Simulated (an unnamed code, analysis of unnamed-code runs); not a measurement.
## Moving an added hole between Br sites in LaBr3 (P6_3/m)

Aim: the energy barrier that a trapped hole meets when it moves from one Br atom to another one nearby in LaBr3 (P6_3/m). The model is a cell of 72 host atoms.

Calculated with the unnamed code; plane-wave PAW DFT, PBEsol+U; relaxation of all atoms of a supercell at fixed charge in a uniform background; PAW set soft_1.

This is a report of a sequence of runs, with most program output left out.

### Step 1. Set-up

The cell holds 72 atoms: 18 La and 54 Br. Its edges and angles: a = 13.725 Å, b = 13.725 Å, c = 13.354 Å, α = 90.0°, β = 90.0°, γ = 120.0°. It derives from LaBr3 (space group P6_3/m). Nearest the centre at fractional (0.595, 0.491, 0.583): La27 at 2.11 Å, Br71 at 2.23 Å, Br47 at 2.23 Å, Br44 at 2.75 Å, Br42 at 2.78 Å, Br32 at 2.78 Å, La53 at 3.84 Å, La29 at 3.84 Å.

Hubbard terms: Br p 6.0 eV. They were chosen, not fitted, to curb self-interaction in the shells named, the trial site's among them. The two sites are Br47 and Br71. The cell's shortest repeat is 13.4 Å.

### Step 2. The cell without the carrier

The neutral cell is relaxed first, from small random displacements, so that bond lengths and moments with the carrier can be set beside those of a relaxed cell without it.

Contents of neutral.relax/input.yaml:

```yaml
crystal:
  lattice:
    - [11.88624184, 6.86252498, 0.0]
    - [-11.88624189, 6.8625249, 0.0]
    - [0.0, 0.0, 13.35366085]
  atoms:
    - { symbol: La, position: [0.0, 0.333333, 0.25] }
    - { symbol: La, position: [0.333333, 0.0, 0.25] }
    - { symbol: La, position: [0.666667, 0.666667, 0.25] }
    - { symbol: La, position: [0.0, 0.666667, 0.083333] }
    - { symbol: La, position: [0.333333, 0.333333, 0.083333] }
    - { symbol: La, position: [0.666667, 0.0, 0.083333] }
    - { symbol: Br, position: [0.104732, 0.595307, 0.25] }
    - { symbol: Br, position: [0.438066, 0.261974, 0.25] }
[... 60 atom lines left out ...]
    - { symbol: Br, position: [0.738026, 0.176092, 0.916667] }
    - { symbol: Br, position: [0.261974, 0.823908, 0.75] }
    - { symbol: Br, position: [0.595307, 0.490575, 0.75] }
    - { symbol: Br, position: [0.928641, 0.157241, 0.75] }
basis:
  ecutwfc: 420
  xc_grid: 2
hamiltonian:
  xc: pbesol
  hubbard:
    sites: [{ species: Br, l: p, u_eff: 6.0 }]
    projectors: ortho-atomic
  pseudopotentials: { kind: paw, paw: { folder: soft_1 }, xc_functional: pbe }
kpoints:
  mp_grid: { grid: [1, 1, 1] }
scf:
  occupations: { method: fermi_dirac, width: 0.01 }
  max_iter: 120
  lower_state_search: "off"
output:
  forces: true
relax:
  f_tol: 0.02
  max_steps: 70
  random_displacement: { amplitude: 0.04, seed: 3152 }
checkpoint:
  write: "../neutral.relax.run"
  compress: false
  write_wavefunctions: true
  write_every: 100000
```

Run with:

```bash
dft run input.yaml --threads 4 --pin off --max-ram 17899MiB --backend cpu --events-out ev --progress --plain --runs-dir out
```

Run time: 1.7 min. Hardware: 4 threads of Arm Neoverse V2, shared host; peak memory 2.7 GiB.

The largest displacement from an ideal site is 0.032 Å.

### Step 3. The hole on the first site

The nearest neighbour or neighbours of the site start displaced and the site's starting moment is changed by the carrier's spin, since a carrier doesn't trap itself in the undistorted lattice.

Contents of A.relax/input.yaml:

```yaml
crystal:
  lattice:
    - [11.88624184, 6.86252498, 0.0]
    - [-11.88624189, 6.8625249, 0.0]
    - [0.0, 0.0, 13.35366085]
  atoms:
    - { symbol: La, position: [4.2e-05, 0.333573, 0.25028] }
    - { symbol: La, position: [0.333477, 0.000147, 0.250326] }
    - { symbol: La, position: [0.670272, 0.675461, 0.242136] }
    - { symbol: La, position: [0.000273, 0.667118, 0.083651] }
    - { symbol: La, position: [0.333406, 0.333551, 0.083652] }
    - { symbol: La, position: [0.666827, -2.7e-05, 0.083739] }
    - { symbol: Br, position: [0.107225, 0.596451, 0.250343] }
    - { symbol: Br, position: [0.440502, 0.263029, 0.250215] }
[... 60 atom lines left out ...]
    - { symbol: Br, position: [0.737271, 0.177496, 0.917032] }
    - { symbol: Br, position: [0.2631, 0.822666, 0.750322] }
    - { symbol: Br, position: [0.596423, 0.489265, 0.750313] }
    - { symbol: Br, position: [0.929649, 0.155877, 0.750232] }
total_charge: 1
basis:
  ecutwfc: 420
  xc_grid: 2
hamiltonian:
  xc: pbesol
  hubbard:
    sites: [{ species: Br, l: p, u_eff: 6.0 }]
    projectors: ortho-atomic
  pseudopotentials: { kind: paw, paw: { folder: soft_1 }, xc_functional: pbe }
kpoints:
  mp_grid: { grid: [1, 1, 1] }
magnetization:
  spin_polarized: true
  initial_magnetization: 1
  spin_locking: { lock_magnetization: hard }
scf:
  occupations: { method: fermi_dirac, width: 0.01 }
  max_iter: 120
  lower_state_search: "off"
output:
  forces: true
relax:
  f_tol: 0.015
  max_steps: 70
  escape_saddle: false
checkpoint:
  write: "../A.relax.run"
  compress: false
  write_wavefunctions: true
  write_every: 100000
```

Wall time 9.8 min (4 threads); peak memory 4.4 GiB.

Step by step:

```csv
step,energy less that of the first step (eV),largest force component (eV/Å)
1,0.0000,0.4184
2,-0.2430,0.3389
3,-0.3354,0.1432
4,-0.3600,0.1209
5,-0.3739,0.0830
6,-0.3805,0.0420
7,-0.3852,0.0268
8,-0.3864,0.0276
9,-0.3870,0.0085
10,-0.3870,0.0085
```

The atoms that moved most (Å):

```csv
atom,dx,dy,dz,length
Br47,0.494,0.060,0.001,0.498
Br44,0.193,0.010,-0.210,0.285
Br20,0.192,0.011,0.209,0.284
La29,-0.048,-0.267,-0.001,0.271
Br16,-0.036,-0.128,-0.108,0.171
Br40,-0.035,-0.128,0.107,0.171
Br37,0.010,-0.168,-0.001,0.168
Br32,-0.052,-0.070,-0.112,0.141
```

The moves above count from the input, in which the site's nearest neighbours were already displaced; the distances below compare with the cell without the carrier.

Distances from Br47 without and with the hole:

```csv
atom,without (Å),with (Å)
La27,3.08,3.41
La3,3.08,3.41
La29,3.14,3.83
Br42,3.54,3.28
Br18,3.54,3.28
Br8,3.54,3.48
Br32,3.54,3.48
Br20,3.58,3.70
Br44,3.58,3.70
Br36,3.68,3.68
```

The largest changes of the moments are 0.81 μB on Br47, 0.02 μB on Br42 and 0.02 μB on Br18. The largest part sits on the chosen site.

### Step 4. The hole on the second site

The same start is made on the second site, to get the end of the hop.

Contents of B.relax/input.yaml:

```yaml
crystal:
  lattice:
    - [11.88624184, 6.86252498, 0.0]
    - [-11.88624189, 6.8625249, 0.0]
    - [0.0, 0.0, 13.35366085]
  atoms:
    - { symbol: La, position: [4.2e-05, 0.333573, 0.25028] }
    - { symbol: La, position: [0.333477, 0.000147, 0.250326] }
[... 24 atom lines left out ...]
    - { symbol: La, position: [0.670254, 0.675307, 0.575394] }
[... 4 atom lines left out ...]
    - { symbol: Br, position: [0.440729, 0.263159, 0.58362] }
[... 9 atom lines left out ...]
    - { symbol: Br, position: [0.822491, 0.559527, 0.583673] }
[... 1 atom line left out ...]
    - { symbol: Br, position: [0.403849, 0.511074, 0.583667] }
[... 2 atom lines left out ...]
    - { symbol: Br, position: [0.596389, 0.489156, 0.416898] }
[... 23 atom lines left out ...]
    - { symbol: Br, position: [0.596423, 0.489265, 0.750313], spin: 1.0 }
    - { symbol: Br, position: [0.929649, 0.155877, 0.750232] }
total_charge: 1
basis:
  ecutwfc: 420
  xc_grid: 2
hamiltonian:
  xc: pbesol
  hubbard:
    sites: [{ species: Br, l: p, u_eff: 6.0 }]
    projectors: ortho-atomic
  pseudopotentials: { kind: paw, paw: { folder: soft_1 }, xc_functional: pbe }
kpoints:
  mp_grid: { grid: [1, 1, 1] }
magnetization:
  spin_polarized: true
  initial_magnetization: 1
  spin_locking: { lock_magnetization: hard }
scf:
  occupations: { method: fermi_dirac, width: 0.01 }
  max_iter: 120
  lower_state_search: "off"
output:
  forces: true
relax:
  f_tol: 0.015
  max_steps: 70
  escape_saddle: false
checkpoint:
  write: "../B.relax.run"
  compress: false
  write_wavefunctions: true
  write_every: 100000
```

Elapsed: 11 min, on 4 threads; peak memory 4.4 GiB.

Distances from Br71 without and with the hole:

```csv
atom,without (Å),with (Å)
La27,3.08,3.41
La51,3.08,3.41
La53,3.14,3.83
Br42,3.54,3.28
Br66,3.54,3.28
Br56,3.54,3.48
Br32,3.54,3.48
Br68,3.58,3.70
Br44,3.58,3.70
Br60,3.68,3.68
```

The largest changes of the moments are 0.81 μB on Br71, 0.02 μB on Br42 and 0.02 μB on Br66. The largest part sits on the chosen site.

### Step 5. Points on the line between the two structures

All atoms move on the straight line between the two relaxed structures, 13.06 amu^1/2 Å long in mass-weighted terms. Each point starts from the state of the point before, once from either end, so that both localised states can be followed; the midpoint is also started with the carrier shared.

Contents of A.x0500/input.yaml:

```yaml
crystal:
  lattice:
    - [11.88624184, 6.86252498, 0.0]
    - [-11.88624189, 6.8625249, 0.0]
    - [0.0, 0.0, 13.35366085]
  atoms:
    - { symbol: La, position: [-0.000245, 0.335636, 0.249456] }
    - { symbol: La, position: [0.334008, 0.000329, 0.250102] }
[... 24 atom lines left out ...]
    - { symbol: La, position: [0.67243, 0.67638, 0.583631] }
[... 4 atom lines left out ...]
    - { symbol: Br, position: [0.433461, 0.260277, 0.583633] }
[... 9 atom lines left out ...]
    - { symbol: Br, position: [0.823846, 0.563336, 0.583633] }
[... 1 atom line left out ...]
    - { symbol: Br, position: [0.412705, 0.503699, 0.583633] }
[... 2 atom lines left out ...]
    - { symbol: Br, position: [0.609387, 0.481614, 0.418266], spin: 1.0 }
[... 23 atom lines left out ...]
    - { symbol: Br, position: [0.609385, 0.481613, 0.749] }
    - { symbol: Br, position: [0.928191, 0.158169, 0.75177] }
total_charge: 1
basis:
  ecutwfc: 420
  xc_grid: 2
hamiltonian:
  xc: pbesol
  hubbard:
    sites: [{ species: Br, l: p, u_eff: 6.0 }]
    projectors: ortho-atomic
  pseudopotentials: { kind: paw, paw: { folder: soft_1 }, xc_functional: pbe }
kpoints:
  mp_grid: { grid: [1, 1, 1] }
magnetization:
  spin_polarized: true
  initial_magnetization: 1
  spin_locking: { lock_magnetization: hard }
scf:
  occupations: { method: fermi_dirac, width: 0.01 }
  max_iter: 120
  lower_state_search: "off"
output:
  forces: true
  eigenvalues: true
  eigenstates: { localisation: true }
  write_density: true
  write_potential: true
  volumetric_format: npy
checkpoint:
  read: "../A.x0375.run"
  write: "../A.x0500.run"
  compress: false
  write_wavefunctions: true
  write_every: 100000
```

It took 2.2 min on 4 threads; peak memory 4.4 GiB; 8.7 min of CPU time.

States next to the filling edge at the first k-point, on the run's own zero (eigenstates.tsv). The participation number counts the atoms that a state is spread over, of 72; bands count from 0.

```csv
spin,band,energy (eV),occupation,participation,largest share on,share
down,281,2.645,1.00,41.9,Br61,0.05
down,282,2.666,1.00,27.7,Br71,0.12
down,283,2.705,1.00,37.3,Br71,0.07
down,284,2.802,1.00,11.7,Br71,0.26
down,285,2.898,1.00,5.1,Br71,0.42
down,286,2.972,1.00,4.5,Br71,0.45
down,287,4.553,0.00,1.7,Br47,0.75
down,288,6.167,0.00,1.4,La3,0.84
down,289,6.206,0.00,1.5,La3,0.80
down,290,6.221,0.00,2.1,La29,0.62
down,291,6.224,0.00,1.2,La3,0.89
up,282,2.642,1.00,40.9,Br61,0.05
up,283,2.666,1.00,27.2,Br71,0.12
up,284,2.705,1.00,37.2,Br71,0.07
up,285,2.800,1.00,11.7,Br71,0.26
up,286,2.896,1.00,5.1,Br71,0.41
up,287,2.972,1.00,4.6,Br71,0.45
up,288,6.167,0.00,1.4,La3,0.84
up,289,6.196,0.00,1.3,La3,0.88
up,290,6.219,0.00,2.0,La29,0.66
up,291,6.224,0.00,1.3,La3,0.88
up,292,6.233,0.00,2.1,La3,0.58
```

Under PBEsol+U (6 eV) at the zone centre alone, the highest filled state is spin up, spread over 5 of 72 atoms, and the lowest empty one, 1.58 eV above it, is spin down, spread over 2 of 72 atoms.

The largest moments in the atoms' spheres: Br47 0.79, Br44 0.02, Br42 0.02, Br20 0.02, Br18 0.02, Br38 0.00 μB.

Spin density in the ab plane at fractional z = 0.583, through the centre, with atoms of La and Br within 0.45 Å of it.

Ten even steps from '0' (-1.12 × 1e-3 e/Å³) to '9' (7.61 × 1e-3 e/Å³), each cell a mean:
```
111111111111111111111111111111111111111
111111111111111111111111111111111111111
111111111111111111111111111111111111111
111111111111111111111111111111111111111
111111111111111111111111111111111111111
111111111111111111111111111111111111111
111111111111111111111111101000111111111
111111111111111111111110000001111111111
111111111111111111111110000001111122211
111111111111111111111100111012441254211
111111111111123311442100110125940242111
111111111111257406951000001136731111111
111111111112354148521110111122211111111
111111111111211232111111111111111111111
111111111111111111111111111111111111111
111111111111111111111111111111111111111
111111111111111111111111111111111111111
111111111111111111111111111111111111111
111111111111111111111111111111111111111
111111111111111111111111111111111111111
111111111111111111111111111111111111111
111111111111111111111111111111111111111
111111111111111111111111111111111111111
111111111111111111111111111111111111111
```
Columns run along a (13.7 Å), rows up along b (13.7 Å). Atoms in or near the plane, at fractional coordinates: La at (0.00, 0.33), La at (0.33, 0.00), La at (0.67, 0.68), Br at (0.11, 0.60), Br at (0.43, 0.26), Br at (0.78, 0.93), Br at (0.15, 0.22), Br at (0.49, 0.89), Br at (0.82, 0.56), Br at (0.07, 0.84), Br at (0.41, 0.50), Br at (0.74, 0.18).

Electrostatic potential energy in the ab plane at fractional z = 0.583, through the centre, with atoms of La and Br within 0.45 Å of it. With pseudopotentials it is smooth inside the atoms' cores, unlike the true potential.

Ten even steps from '0' (-56 eV) to '9' (12 eV), each cell a mean:
```
999999998743443588887789999985113799999
999888898754457887411379999840004899999
974225898877889973000589999742258999999
720016899999999973236899999887899999999
511369999999999988899999999888899999998
877899999999999999999999887666889999999
999999999999999999999998643334789999999
999987889999999999999986347435899999999
998521379999999999999874233368887678999
984000489999999998889876556788731037999
973125899999998642478988888997300158999
987789999999984000489999999997424699999
988899999999962014899999999999889999999
777789999999986679999999999999999999988
333688999999999999999999999999999999864
633689999999999998889999999999999998534
336898888999999752248999999999999986334
678874225899997300158999999998788987544
898610016999986212689999999741258988888
998511369999998778999999996100169999999
999878899999998889999999985213799999999
999999999999877778899999998788999999999
999999999987533357899999999999999999999
999999999863464368999999999999877899999
```
Columns run along a (13.7 Å; values clipped at the 3rd and 97th percentile), rows up along b (13.7 Å). Atoms in or near the plane, at fractional coordinates: La at (0.00, 0.33), La at (0.33, 0.00), La at (0.67, 0.68), Br at (0.11, 0.60), Br at (0.43, 0.26), Br at (0.78, 0.93), Br at (0.15, 0.22), Br at (0.49, 0.89), Br at (0.82, 0.56), Br at (0.07, 0.84), Br at (0.41, 0.50), Br at (0.74, 0.18).

Valence density in the ab plane at fractional z = 0.583, through the centre, with atoms of La and Br within 0.45 Å of it. It is the smooth field of the valence electrons, not physical close to the nuclei.

Values in e/Å³, 13 rows by 16 columns, each cell a mean:
```
0.0 0.2 0.2 0.2 1.2 1.3 0.4 0.6 0.8 0.4 0.1 0.6 0.6 0.9 0.1 0.0
0.6 0.8 0.7 0.1 0.2 0.1 0.4 0.8 0.7 0.2 0.1 0.8 0.8 0.3 0.0 0.1
0.9 0.7 0.2 0.0 0.0 0.0 0.3 0.5 0.2 0.0 0.1 0.3 0.2 0.0 0.0 0.2
0.2 0.1 0.1 0.1 0.0 0.0 0.0 0.0 0.0 0.1 1.0 1.4 0.4 0.0 0.1 0.1
0.2 0.7 0.9 0.3 0.0 0.0 0.0 0.1 0.1 0.7 1.6 1.1 0.3 0.6 0.5 0.1
0.6 0.8 0.7 0.1 0.0 0.1 0.6 0.8 0.3 0.2 0.3 0.2 0.8 0.6 0.6 0.1
0.3 0.4 0.1 0.0 0.0 0.6 0.6 0.8 0.1 0.0 0.0 0.2 0.7 0.5 0.1 0.1
0.8 0.4 0.0 0.0 0.1 0.4 0.5 0.2 0.1 0.0 0.0 0.0 0.1 0.0 0.0 0.3
1.6 0.5 0.1 0.2 0.1 0.1 0.3 0.7 0.3 0.0 0.0 0.0 0.0 0.0 0.3 1.5
0.5 0.5 0.8 0.8 0.1 0.3 0.8 0.8 0.3 0.0 0.0 0.3 0.6 0.3 0.4 1.0
0.2 0.9 0.7 0.4 0.1 0.3 0.8 0.4 0.0 0.0 0.4 0.7 0.9 0.3 0.1 0.0
0.1 0.2 0.2 0.0 0.0 0.2 0.3 0.1 0.0 0.1 0.4 0.8 0.3 0.1 0.0 0.0
0.0 0.0 0.0 0.0 0.6 1.6 1.1 0.1 0.1 0.1 0.1 0.1 0.3 0.4 0.1 0.0
```
Columns run along a (13.7 Å), rows up along b (13.7 Å). Atoms in or near the plane, at fractional coordinates: La at (0.00, 0.33), La at (0.33, 0.00), La at (0.67, 0.68), Br at (0.11, 0.60), Br at (0.43, 0.26), Br at (0.78, 0.93), Br at (0.15, 0.22), Br at (0.49, 0.89), Br at (0.82, 0.56), Br at (0.07, 0.84), Br at (0.41, 0.50), Br at (0.74, 0.18).

Free energies from the first end:

```csv
started from,fraction,energy (eV),moment change on Br47 (μB),on Br71 (μB)
first site,0,0.000,0.81,0.00
first site,0.125,0.033,0.82,0.00
first site,0.25,0.129,0.81,0.00
first site,0.375,0.280,0.81,0.00
first site,0.5,0.482,0.79,0.00
first site,0.625,0.731,0.78,0.00
second site,0.875,0.033,0.00,0.82
second site,0.75,0.129,0.00,0.81
second site,0.625,0.280,0.00,0.81
second site,0.5,0.482,0.00,0.79
second site,0.375,0.731,0.00,0.78
shared,0.5,0.870,0.36,0.36
second site,1,0.000,0.00,0.81
```

### Step 6. Results

| Property | Result |
| --- | --- |
| barrier forward | 0.48 eV |
| barrier backward | 0.48 eV |
| distance of the two sites without the carrier | 4.45 Å |
| carrier at the midpoint | on one site |

What this shows: On this line the hole must cross 0.48 eV to hop 4.45 Å; both ends have the same energy within 0.005 eV. At the midpoint the lowest state found keeps the carrier on one site, so the two localised curves cross in a cusp. This suggests weak coupling and a hop slower than the barrier alone implies, though U itself penalises the shared state. With an assumed attempt frequency of 1e13 per second the rate at 300 K would be 8e+04 per second for this barrier, if every crossing succeeded. A straight line need not be the lowest path, so the true barrier at this U can be lower, or higher if the ends can still break their symmetry. A shorter hop, 3.54 Å to Br32, was not computed. No run compares the localised hole with one spread in the band, so its binding is unknown and the barrier may exceed it. Holes in halides commonly bind two halogen atoms into a pair. A U on single atoms favours the one-atom state followed here, and no pair was tried, so these numbers may not belong to the actual polaron. The program's search for lower electronic states was switched off in all runs, so that each state is followed; none is shown to be the lowest at its structure. No image-charge correction is applied; it nearly cancels along the line while the charge stays localised. What this leaves open: sampling at the zone centre alone can move energies of charged and open-shell states by tenths of an eV or more in cells of this size; gap and trapping depend on the U chosen (Br p 6.0 eV); spin–orbit coupling, which can matter with heavy atoms, is left out.

[Logs are printed without paths, hosts, clocks, repeated set-up lines and the standing remarks that a program may print on its own settings, such as how far it seeks lower states.]

[Hosts, paths, dates, database ids (printed as entryN), source tags and the programs' standing remarks are cut or masked in the printed files.]
